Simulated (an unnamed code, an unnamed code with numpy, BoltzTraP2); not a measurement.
## KI: Seebeck coefficient, 600 K against p-type doping, fitted and tested on a withheld row

System: KI, 1 K and 1 I in the cell, space group Pm-3m. Cell as run: a = 4.121, b = 4.121, c = 4.121 Å, angles 90.0, 90.0, 90.0°, 2 atoms. From the study “Band extrema and thermoelectric coefficients of KI”.

Method: DFT LDA, scalar-relativistic, plane waves, PAW (unnamed code). Settings shared by all rows: cutoff 420 eV. The order of the valleys is fragile: by their volume potentials in LDA the M valley drops below the Γ valley at a volume change of about -4.6 %. Semilocal functionals usually give gaps that are too small, and light masses that are too light along with them. Spin–orbit coupling is left out, which can shift and split bands of the heavier elements.

Boltzmann transport in rigid bands with a constant relaxation time, without phonon drag. Mean of the diagonal.

Computed values, one withheld:

| p-type doping (cm⁻³) | Seebeck coefficient, 600 K (μV/K) |
| --- | --- |
| 1.000e17 | 906.3 |
| 1.000e18 | 707.9 |
| 3.000e18 | 613.3 |
| 1.000e19 | 509.8 |
| 3.000e19 | 416.0 |
| 1.000e20 | ? |
| 3.000e20 | 228.2 |
| 1.000e21 | 147.8 |

Q: Choose a law, fit it, and give the withheld Seebeck coefficient, 600 K (p-type doping = 1.000e20 cm⁻³).

**Law.** For a non-degenerate semiconductor the Seebeck coefficient moves by (k/e) ln 10 = 198 μV/K for each decade of carriers, a straight line in log10 n. Only rows with |S| over 200 μV/K (a picked bound, near the onset of degeneracy) and past any maximum of |S| are used. In symbols, S = c0 + c1 log10 n, with Seebeck coefficient, 600 K in μV/K.

**Fit.** Least squares on 6 rows: the means are 18.7385 for log10 n and 563.583 for the value; the sums about the means are Sxx = 7.27229 and Sxy = -1421.51. So c1 = Sxy/Sxx = -195.469 and c0 = 563.583 − c1 × 18.7385 = 4226.39.

| p-type doping (cm⁻³) | log10 n | computed | fit | computed − fit |
| --- | --- | --- | --- | --- |
| 1.000e17 | 17 | 906.3 | 903.42 | 2.88 |
| 1.000e18 | 18 | 707.9 | 707.95 | -0.05 |
| 3.000e18 | 18.477 | 613.3 | 614.71 | -1.41 |
| 1.000e19 | 19 | 509.8 | 512.48 | -2.68 |
| 3.000e19 | 19.477 | 416.0 | 419.24 | -3.24 |
| 3.000e20 | 20.477 | 228.2 | 223.77 | 4.43 |

The slope is -195 μV/K a decade, 99 % of the non-degenerate 198.

**Prediction.** At p-type doping = 1.000e20 cm⁻³, log10 n = 20, so the law predicts 317.01 μV/K. The computed value is 315.1 μV/K, 1.91 below the prediction (0.6 % of it). The row lies between fitted rows, so this is an interpolation. The miss is smaller than the rms residual of the fit, 2.82.

Wall times in the study that this comes from, which may hold more runs than are used here (unnamed code, LDA, KI, 2 atoms, cutoff 420 eV), all on 2 threads of Arm Neoverse V2, shared host:

| run | k-mesh | dense mesh | runs | wall time |
| --- | --- | --- | --- | --- |
| SCF | 4×4×4 | – | 1 | 0.63 s |
| cell relaxation | 6×6×6 | – | 3 | 2 to 4.9 s each |
| SCF | 6×6×6 | – | 1 | 1.1 s |
| SCF, dense-mesh levels and bands, from a saved state | 6×6×6 | 16×16×16 | 1 | 5.5 s |
| SCF and states at listed k-points, from a saved state | 6×6×6 | – | 1 | 4.8 s |

[Hosts, paths, dates, database ids (printed as entryN), source tags and the programs' standing remarks are cut or masked in the printed files.]
